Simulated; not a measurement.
## Sn (R-3m, 2 atoms in the cell): pressure against volume, fitted and tested on a withheld row

The database entry behind the starting cell differs from later determinations by our own check (about 0.3 % short, nanocrystals), so it need not match the best structure at ambient conditions.

System: Sn (R-3m, 2 atoms in the cell), 2 Sn in the cell. From the study “Phonons of Sn (Fd-3m, 2 atoms in the cell) against volume”.

Method: DFT LDA, scalar-relativistic, plane waves, PAW; PAW set soft_1. Settings shared by all rows: cutoff 420 eV, 12×12×12 k-mesh, Gaussian occupations. Spin-orbit coupling is left out, which can matter for the heavy elements here. The PAW files were made for PBE; the program adapts parts of them to the functional of the run, but their partial waves stay those of PBE, an approximation that was not tested in this session. A semilocal functional underestimates gaps and can close one that the real crystal has, so a zero gap here may be an artefact of the level. Only the zone centre was solved, so an instability at another wavevector cannot show here.

Each row is one cell with its response, relaxed at fixed volume as far as symmetry leaves anything free; energies are extrapolated to zero smearing, and E0 is that at rest; shape and atoms are relaxed in each cell where symmetry leaves them free; all runs use 12×12×12 k points and Gaussian smearing of 0.015 eV.

Computed values, one withheld:

```
volume (Å³/atom)  pressure (GPa)
            30.5           6.123
          31.177           4.590
          31.855               ?
          32.533           2.025
          33.211           0.957
          33.549           0.464
          33.888          -0.002
          34.566          -0.856
          35.244          -1.615
          35.922          -2.290
```

Q: Fit the rows given and predict the pressure at volume = 31.855 Å³/atom.

**Law.** The bulk modulus is B = −dP/d ln V, and it changes with volume, so the pressure is fitted as a parabola in u = ln(V/33.549). In symbols, P = c0 + c1 u + c2 u², with pressure in GPa.

**Fit.** Least squares on 9 rows gives c0 = 0.45794, c1 = -48.0104 and c2 = 117.858.

```
volume (Å³/atom)          u  computed      fit  computed − fit
            30.5   -0.09528     6.123   6.1023          0.0207
          31.177  -0.073326     4.590   4.6121         -0.0221
          32.533  -0.030752     2.025   2.0458         -0.0208
          33.211  -0.010126     0.957   0.9562          0.0008
          33.549          0     0.464   0.4579          0.0061
          33.888   0.010054    -0.002  -0.0128          0.0108
          34.566   0.029863    -0.856  -0.8707          0.0147
          35.244   0.049288    -1.615  -1.6221          0.0071
          35.922   0.068343    -2.290  -2.2727         -0.0173
```

At V = 33.549, where u = 0, the slope gives B = −dP/d ln V = 48 GPa. The fit crosses zero pressure at u = 0.00977, V = 33.88 Å³/atom.

**Prediction.** At volume = 31.855 Å³/atom, u = -0.051813, so the law predicts 3.2619 GPa. The computed value is 3.238 GPa, 0.0239 below the prediction (0.7 % of it). The row lies between fitted rows, so this is an interpolation. The miss is 1.6 times the rms residual of the fit, 0.0152.

Measured cost of this study's runs, whether or not they are used above (LDA, Sn, 2 atoms, k-mesh 12×12×12, cutoff 420 eV), all on 4 threads of Arm Neoverse V1, shared host:

| run | runs | wall time |
| --- | --- | --- |
| cell relaxation | 11 | 5 to 15 s each |
| DFPT phonons | 10 | 23 to 29 s each |

[Logs are printed without paths, hosts, clocks, repeated set-up lines and the standing remarks that a program may print on its own settings, such as how far it seeks lower states.]

[Hosts, paths, dates, database ids (printed as entryN), source tags and the programs' standing remarks are cut or masked in the printed files.]
